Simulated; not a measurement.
# The substitutional impurity Sn_Si in SiO2 (P3_121) at charge 0, part 2 of 2

Aim: the structure, spin and electronic states of Sn_Si in SiO2 (P3_121) with charge 0. The model is a cell of 72 host atoms with 1 Si taken out and 1 Sn put in.

Plane-wave PAW DFT, r2SCAN; relaxation and single points of a defect supercell.

So far: The starting structure; Relaxation, r2SCAN.

## 3. Single point

Level of this step: plane-wave PAW DFT, r2SCAN; single point of a neutral defect supercell on the structure relaxed with r2SCAN; PAW set soft_1.

The relaxed structure is kept and the sampling changed to a 2×2×2 shifted mesh. This run also reports how far each state near the gap is spread.

The sampling is now a 2×2×2 shifted mesh.

File q0.point/input.yaml:

```yaml
crystal:
  checkpoint: "../q0.relax.run"
  host: checkpoint
basis:
  ecutwfc: 500
  xc_grid: 2
hamiltonian:
  xc: r2scan
  pseudopotentials: { kind: paw, paw: { folder: soft_1 } }
kpoints:
  mp_grid: { grid: [2, 2, 2], shift: [0.5, 0.5, 0.5] }
scf:
  occupations: { method: fermi_dirac, width: 0.01 }
  max_iter: 80
output:
  forces: true
  eigenvalues: true
  charged_corrections:
    epsilon: [2.49, 2.49, 2.52]
    static_epsilon: [4.64, 4.64, 4.86]
    defect_position: [0.265514, 0.265514, 0.5]
  eigenstates: { localisation: true }
  populations: true
  band_densities: [{ bands: [v1, v1] }, { bands: [c1, c1] }]
  write_density: true
  write_potential: true
  volumetric_format: npy
checkpoint:
  read: "../q0.relax.run"
  write: "../q0.point.run"
  compress: false
  write_wavefunctions: false
  write_every: 100000
```

The run is started by

```console
dft run input.yaml --threads 4 --pin off --max-ram 15073MiB --backend cpu --events-out ev --progress --plain --runs-dir out
```

Numbers of over 12 decimals in the logs are rounded to 6 here.

Output:

```text
[...]
crystal.checkpoint: the structure is that of <dir>, a `relax` run, at its step 7: its result, under r2scan at a charge of 0 e; 72 atoms read, 0 with a starting moment; crystal.structure_sha256 for this input is
[...]
Crystal: 72 atoms, lattice volume = 908.797 Å³
Basis set: ecut = 500 eV, 23025 PW (Γ), exchange–correlation on 144×144×160 points (8 copies of the dense FFT grid, shifted against one another)
Bands: 269, of which v1, the nominal top of the filled ones, is band 197 counted from 1 (196 counted from 0)
Symmetry: 1 space group operations
[...]
k-points: 4 of 8 (time reversal used)
[...]
SCF iter   4: F=-48116.933457 eV  HF=-48116.933457 eV  |F-HF|=7.41e-9  |Δ(HF+E_count)|=   2.44e-9  Δρ=2.16e-6  dr2=4.04e-8  dr2_τ=2.68e-9  ethr=2.54e-11  ⟨swp⟩=12.0  Hψ=8624  notcnv=0
SCF 1 converged in 4 iterations: F = -48116.933457 eV  dr2 = 4.04e-8
[...]
SCF converged after 4 iterations
Free energy (F): -48116.933457 eV
[...]
Internal energy: -48116.933457 eV  (E = F + TS)
E sigma→0 (E₀):  -48116.933457 eV
Fermi energy:    4.969799 eV
[...]
--- Forces (eV/Å), atoms counted from 1 ---
  atom   1  Si     0.00148720    -0.00074614    -0.00002708
  atom   2  Si    -0.00934906    -0.00630917    -0.00958551
  [... 1 atom left out ...]
  atom   4  O      0.00524580     0.00579474     0.00111351
  [... 4 atoms left out ...]
  atom   9  O      0.00988472    -0.00023724    -0.00333269
  atom  10  Sn    -0.00719230    -0.01144232     0.00016698
  [... 1 atom left out ...]
  atom  12  Si    -0.00126044    -0.00830523     0.00883897
  [... 1 atom left out ...]
  atom  14  O     -0.01121361     0.00353468     0.00321964
  [... 1 atom left out ...]
  atom  16  O      0.00341515     0.00710304    -0.00247531
  [... 13 atoms left out ...]
  atom  30  Si     0.00171527    -0.00194426     0.00179504
  [... 7 atoms left out ...]
  atom  38  Si     0.00008875    -0.00048216    -0.00301074
  [... 6 atoms left out ...]
  atom  45  O     -0.00173422     0.00641639     0.00409206
  [... 27 atoms left out ...]
  max |Σ_I F_I| component: 4.28e-4 eV/Å
--- Band table (eV) ---
[...]
[... further k-points left out ...]
--- Löwdin populations: 72 sites ---
  site symbol       q [e]
     0     Si      2.1981
     1     Si      2.2234
  [... 1 atom left out ...]
     3      O      6.8280
  [... 4 atoms left out ...]
     8      O      6.8316
     9     Sn     12.0122
  [... 1 atom left out ...]
    11     Si      2.2234
  [... 1 atom left out ...]
    13      O      6.8313
  [... 1 atom left out ...]
    15      O      6.8280
  [... 13 atoms left out ...]
    29     Si      2.2224
  [... 7 atoms left out ...]
    37     Si      2.2224
  [... 6 atoms left out ...]
    44      O      6.7943
  [... 27 atoms left out ...]
  spilling = 0.013118 (of n_electrons = 394.000000)
--- Band densities, each state counted as filled ---
  window                                       electrons  max residual (eV)  cut levels
  bands: [v1, v1]                               2.000000             3.4e-9           0
  bands: [c1, c1]                               2.000000             1.2e-4           0
```

Elapsed: 2.1 min, on 4 threads of Arm Neoverse V1, shared host; peak memory 5.5 GiB.

In the SCF lines HF is the Harris–Foulkes energy and dr2 the Hartree energy of the density residual, in eV; the loop may stop once dr2 is under the threshold and the program's other checks hold. Hψ counts applications of the Hamiltonian.

Under r2SCAN at a 2×2×2 shifted mesh the largest force component on this structure is 0.01 eV/Å.

From eigenstates.tsv, first k-point; energies on the run's zero. The participation number counts the atoms that a state is spread over, of 72; bands count from 0.

| spin | band | energy (eV) | occupation | participation | largest share on | share |
| --- | --- | --- | --- | --- | --- | --- |
| both | 191 | 2.099 | 2.00 | 31.3 | O25 | 0.07 |
| both | 192 | 2.107 | 2.00 | 34.5 | O70 | 0.06 |
| both | 193 | 2.155 | 2.00 | 38.8 | O41 | 0.05 |
| both | 194 | 2.171 | 2.00 | 33.5 | O36 | 0.06 |
| both | 195 | 2.189 | 2.00 | 40.8 | O17 | 0.04 |
| both | 196 | 2.208 | 2.00 | 40.6 | O42 | 0.04 |
| both | 197 | 7.767 | 0.00 | 5.8 | Sn10 | 0.34 |
| both | 198 | 9.818 | 0.00 | 63.5 | O67 | 0.03 |
| both | 199 | 10.326 | 0.00 | 54.3 | O32 | 0.03 |
| both | 200 | 10.448 | 0.00 | 49.7 | O5 | 0.04 |
| both | 201 | 10.777 | 0.00 | 51.6 | O67 | 0.04 |

Under r2SCAN at the first k-point of a 2×2×2 shifted mesh, the highest filled state is spread over 41 of 72 atoms, and the lowest empty one, 5.56 eV above it, is spread over 6 of 72 atoms.

Löwdin populations of the atoms near the centre, and their excess over far atoms of the same element, which can also hold differences between inequivalent host sites (the log counts sites from 0):

| atom | distance from the centre (Å) | electrons | excess |
| --- | --- | --- | --- |
| Sn10 | 0.13 | 12.012 | - |
| O4 | 1.84 | 6.828 | 0.037 |
| O16 | 1.85 | 6.828 | 0.037 |
| O14 | 1.99 | 6.831 | 0.041 |
| O9 | 1.99 | 6.832 | 0.041 |
| Si2 | 3.12 | 2.223 | 0.024 |
| Si12 | 3.13 | 2.223 | 0.024 |
| Si30 | 3.25 | 2.222 | 0.023 |

Smooth density of the highest filled band in the ac plane at fractional y = 0.266, through the centre, with atoms of Si and O and Sn within 0.45 Å of it.

Ten steps, logarithmic in the rise over the least value, from '0' (0.000 Å⁻³) to '9' (0.057 Å⁻³), each cell a mean:
```
4113432001489730122200124898
3136752002588620135531147996
0146653102454100148973036762
0012344200232100258863013432
0000121000000001124432000000
1110000000000013310100000000
3431000000001135531000000001
3431000110000124421001110001
1210000111000011110001221001
0000000010000000000001110000
0000000110012210000000000011
2100002231246641000000001354
4100111221269962000000012587
2002332000158851001221024775
0013553100012100014764103552
0013553100000000025764100121
0001332100000000013442100000
1110000000000002320000000000
3321000000000135541000000001
3320000100000145531001110012
1100001110000123320001221001
0000000000000000000001210000
1000000000012100000000000122
3100110000355420000000002565
```
Columns run along a (9.8 Å), rows up along c (10.8 Å). Atoms in or near the plane, at fractional coordinates: Si at (0.27, 0.00), Si at (0.00, 0.32), O at (0.48, 0.44), Sn at (0.28, 0.50), Si at (0.01, 0.83), O at (0.14, 0.89), O at (0.43, 0.94), Si at (0.77, 0.00), Si at (0.52, 0.33), O at (0.94, 0.44), Si at (0.78, 0.50), Si at (0.50, 0.83), O at (0.93, 0.94).

Smooth density of the lowest empty band in the ac plane at fractional y = 0.266, through the centre, with atoms of Si and O and Sn within 0.45 Å of it.

Values in units of 1e-2 Å⁻³, 13 rows by 16 columns, each cell a mean:
```
 0.0  0.0  0.0  0.0  0.0  0.0  0.1  0.0  0.0  0.0  0.0  0.0  0.0  0.0  0.0  0.0
 0.0  0.0  0.1  0.1  0.0  0.0  0.0  0.0  0.0  0.0  0.0  0.0  0.0  0.0  0.0  0.0
 0.0  0.0  0.0  0.0  0.1  0.1  0.0  0.0  0.0  0.0  0.0  0.0  0.0  0.0  0.0  0.0
 0.0  0.0  0.1  0.2  0.2  0.2  0.1  0.0  0.0  0.0  0.0  0.0  0.0  0.0  0.0  0.0
 0.1  0.3  0.8  0.9  1.0  1.6  1.1  0.3  0.0  0.0  0.0  0.0  0.0  0.0  0.0  0.0
 0.3  1.5  5.7  9.3  5.7  9.3  3.8  0.5  0.1  0.1  0.0  0.0  0.0  0.0  0.0  0.0
 0.2  1.5  6.7  8.7 -1.1  4.0  3.9  5.5  0.4  0.4  0.1  0.0  0.0  0.0  0.1  0.5
 0.1  0.2  2.2  2.1  5.3  4.1  5.5  6.6  2.4  1.0  0.3  0.2  0.0  0.1  0.1  0.6
 0.1  0.3  1.5  1.4  0.6  0.8  0.2  0.2  0.8  0.4  0.1  0.1  0.0  0.0  0.0  0.1
 0.1  0.5  0.4  0.2  0.2  0.2  0.1  0.0  0.0  0.0  0.0  0.0  0.0  0.0  0.0  0.0
 0.0  0.0  0.1  0.1  0.0  0.0  0.0  0.0  0.0  0.0  0.0  0.0  0.0  0.0  0.0  0.0
 0.0  0.0  0.0  0.0  0.0  0.0  0.0  0.0  0.0  0.0  0.0  0.0  0.0  0.0  0.0  0.0
 0.0  0.0  0.0  0.0  0.0  0.0  0.0  0.0  0.0  0.0  0.0  0.0  0.0  0.0  0.0  0.0
```
Columns run along a (9.8 Å), rows up along c (10.8 Å). Atoms in or near the plane, at fractional coordinates: Si at (0.27, 0.00), Si at (0.00, 0.32), O at (0.48, 0.44), Sn at (0.28, 0.50), Si at (0.01, 0.83), O at (0.14, 0.89), O at (0.43, 0.94), Si at (0.77, 0.00), Si at (0.52, 0.33), O at (0.94, 0.44), Si at (0.78, 0.50), Si at (0.50, 0.83), O at (0.93, 0.94).

Electrostatic potential energy in the ac plane at fractional y = 0.266, through the centre, with atoms of Si and O and Sn within 0.45 Å of it. With pseudopotentials it is smooth inside the atoms' cores, unlike the true potential.

Ten even steps from '_' (-32 eV) to '@' (10 eV), each cell a mean:
```
@@@@@@@@%%==..::....--....**@@@@@@@@%%==__::....::__..++
####%%##----==--==**::____--####%%##======----**::____--
..::++==....**%%%%%%##==--::..::++++..::**%%%%%%##==--::
::....++++**@@@@@@@@@@%%==__::__::**++**@@@@@@@@@@%%==__
..__::**%%@@@@@@@@@@@@%%++....__--##@@@@@@@@@@@@@@%%++__
--==**%%@@@@@@@@@@@@@@%%##++--==**%%@@@@@@@@@@@@@@%%##++
%%%%%%@@@@@@@@@@@@@@@@@@@@%%####%%@@@@@@@@@@@@@@@@@@@@%%
@@@@@@@@@@@@@@@@@@@@@@@@@@@@@@@@@@@@@@@@@@@@@@@@@@@@@@@@
@@@@@@@@@@@@@@%%%%@@@@@@@@@@@@@@@@@@@@@@@@@@@@@@@@@@@@@@
@@@@@@@@%%%%**++++**%%@@@@@@@@@@@@@@@@@@%%####%%%%@@@@@@
@@@@@@@@##==::----::++%%@@@@@@@@@@@@%%##==....--##%%@@@@
@@@@@@%%##::==@@@@----##%%%%@@@@@@@@%%++__--==__++**##%%
%%@@@@%%##----####::==++..::**@@@@@@%%++..::::__--..__--
##%%%%%%%%**--::::==##==____==##%%%%##**==--::++==____..
::--**##++++######%%%%%%++--::::==**==::==%%%%%%%%++----
..__::**++**%%@@@@@@@@%%##::....__==**++##@@@@@@@@%%++__
..__::##%%@@@@@@@@@@@@%%##::__..__++%%@@@@@@@@@@@@%%==__
::--**%%@@@@@@@@@@@@@@@@%%**==--++##@@@@@@@@@@@@@@%%##==
####%%@@@@@@@@@@@@@@@@@@@@%%####%%@@@@@@@@@@@@@@@@@@@@%%
@@@@@@@@@@@@@@@@@@@@@@@@@@@@@@@@@@@@@@@@@@@@@@@@@@@@@@@@
@@@@@@@@@@@@@@@@@@@@@@@@@@@@@@@@@@@@@@@@@@@@@@@@@@@@@@@@
@@@@@@@@@@%%##**##%%@@@@@@@@@@@@@@@@@@%%######%%@@@@@@@@
@@@@@@@@%%**::....==##@@@@@@@@@@@@@@%%**--....==##@@@@@@
@@@@@@@@%%--__==--__**%%%%@@@@@@@@@@%%--__==--..**##%%@@
```
Columns run along a (9.8 Å; values clipped at the 3rd and 97th percentile), rows up along c (10.8 Å). Atoms in or near the plane, at fractional coordinates: Si at (0.27, 0.00), Si at (0.00, 0.32), O at (0.48, 0.44), Sn at (0.28, 0.50), Si at (0.01, 0.83), O at (0.14, 0.89), O at (0.43, 0.94), Si at (0.77, 0.00), Si at (0.52, 0.33), O at (0.94, 0.44), Si at (0.78, 0.50), Si at (0.50, 0.83), O at (0.93, 0.94).

## 4. Summary of results

| Item | Value |
| --- | --- |
| charge | 0 |
| total moment | none, the run has no spin polarisation |
| energy gained in the first finished relaxation of this state as set up | 11.19 eV, from the randomly displaced start |
| largest displacement from the ideal sites | 0.41 Å |
| neighbours of Sn10 | O 1.91, O 1.91, O 1.92, O 1.92, Si 3.19, Si 3.19, Si 3.21, Si 3.21 Å |
| move of Sn10 off its site | 0.12 Å |
| highest filled state at the first k-point | spread over 41 of 72 atoms |
| lowest empty state at the first k-point | 5.56 eV above it, spread over 6 of 72 atoms |

What this shows: At charge 0 the cell relaxes by 11.19 eV from its start (a figure that depends in part on that start) in its first finished relaxation; after the last one (r2SCAN) atoms stand up to 0.41 Å from the ideal sites; at the first k-point the highest filled state is spread over 41 of 72 atoms and the lowest empty one lies 5.56 eV above it. The energy fell by 11.186 eV from the randomly displaced start; against the sites as typed, O14 ends farthest off, by 0.41 Å, once the mean shift is taken out. Keep in mind: r2SCAN makes the gap too small and tends to spread out bound carriers; spin–orbit coupling, which can matter with heavy atoms, is left out.

[Logs are printed without paths, hosts, clocks, repeated set-up lines and the standing remarks that a program may print on its own settings, such as how far it seeks lower states.]

[Hosts, paths, dates, database ids (printed as entryN), source tags and the programs' standing remarks are cut or masked in the printed files.]

[A defect's name tells the site on which it was built; relaxed atoms can leave that site.]

[For some hosts the program warned that the k-mesh of the response run may be too coarse for force constants and the static dielectric constant; such warnings are not shown here.]
